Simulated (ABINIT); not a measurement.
# CsH: heat capacity C_V against temperature, fitted and tested on a withheld row

The database entry behind the starting cell differs from later determinations by our own check (0.1 to 0.3 % short, probably kX units), so it need not match the best structure at ambient conditions.

System: CsH, 1 Cs and 1 H in the cell, space group Fm-3m. Cell as run: a = 4.310, b = 4.310, c = 4.310 Å, angles 60.0, 60.0, 60.0°, 2 atoms. From the study “Phonons of CsH (Fm-3m) against volume”.

Method: DFT LDA, scalar-relativistic, plane waves, PseudoDojo norm-conserving pseudopotentials (ABINIT 10.8.3). Settings shared by all rows: cutoff 31 Ha, 6×6×6 k-mesh, nonlocal form Legendre, fixed occupations, 2×2×2 q-mesh, DOS mesh 13×13×13. These are harmonic frequencies at zero temperature: anharmonic shifts and linewidths and thermal expansion are left out. Spin-orbit coupling is left out, which can matter for the heavy elements here. The q mesh stands for a supercell only 8.6 Å across, so branches between the solved wavevectors are rough.

Harmonic thermodynamic functions per atom, summed over the density of states scaled to three modes an atom; melting is ignored.

The table, with one value held back:

| temperature (K) | heat capacity C_V (J/mol-atom/K) |
| --- | --- |
| 0 | 0.00 |
| 50 | 10.91 |
| 100 | 12.34 |
| 200 | 16.08 |
| 300 | 19.41 |
| 400 | 21.35 |
| 500 | 22.48 |
| 600 | 23.16 |
| 700 | 23.60 |
| 800 | ? |
| 900 | 24.11 |
| 1000 | 24.26 |

What heat capacity C_V should the row at temperature = 800 K hold? Fit a suitable law to the other rows.

**Law.** At high temperature the harmonic heat capacity approaches 3R as C_V = 3R (1 − Θ²/20T² + b/T⁴), a parabola in 1/T², with Θ the second-moment Debye temperature. Only rows above 0.85 × 3R are used. In symbols, C_V = c0 + c1 w + c2 w², w = 10⁴/T², with heat capacity C_V in J/mol-atom/K.

**Fit.** Least squares on 6 rows gives c0 = 24.926, c1 = -68.4896 and c2 = 180.64.

| temperature (K) | w | computed | fit | computed − fit |
| --- | --- | --- | --- | --- |
| 400 | 0.0625 | 21.35 | 21.351 | -0.001 |
| 500 | 0.04 | 22.48 | 22.475 | 0.005 |
| 600 | 0.027778 | 23.16 | 23.163 | -0.003 |
| 700 | 0.020408 | 23.60 | 23.603 | -0.003 |
| 900 | 0.012346 | 24.11 | 24.108 | 0.002 |
| 1000 | 0.01 | 24.26 | 24.259 | 0.001 |

The intercept, 24.93, stands against 3R = 24.94 J/(mol K). From the linear term, Θ = √(−20 × 10⁴ c1 / c0) = 741 K.

**Prediction.** At temperature = 800 K, w = 0.015625, so the law predicts 23.900 J/mol-atom/K. The computed value is 23.90 J/mol-atom/K, within one unit of its last digit of the prediction. The row lies between fitted rows, so this is an interpolation. The miss is of the size of the rounding of the printed values.

Wall times in the study that this comes from, which may hold more runs than are used here (ABINIT, LDA, CsH, 2 atoms, k-mesh 6×6×6, cutoff 31 Ha), on shared hosts:

| run | q-mesh | hardware | wall time |
| --- | --- | --- | --- |
| single point | – | 4 MPI ranks of Arm Neoverse V1 | 6.5 s |
| phonons by linear response | 2×2×2 | 4 MPI ranks of Arm Neoverse V1 | 3.4 min |
| phonon density of states | 2×2×2 | 1 thread of Arm Neoverse V1 | 1.6 s |

Each time is that of one step. Some steps read the files of earlier runs, which need not all be listed here.

[Hosts, paths, dates, database ids (printed as entryN), source tags and the programs' standing remarks are cut or masked in the printed files.]
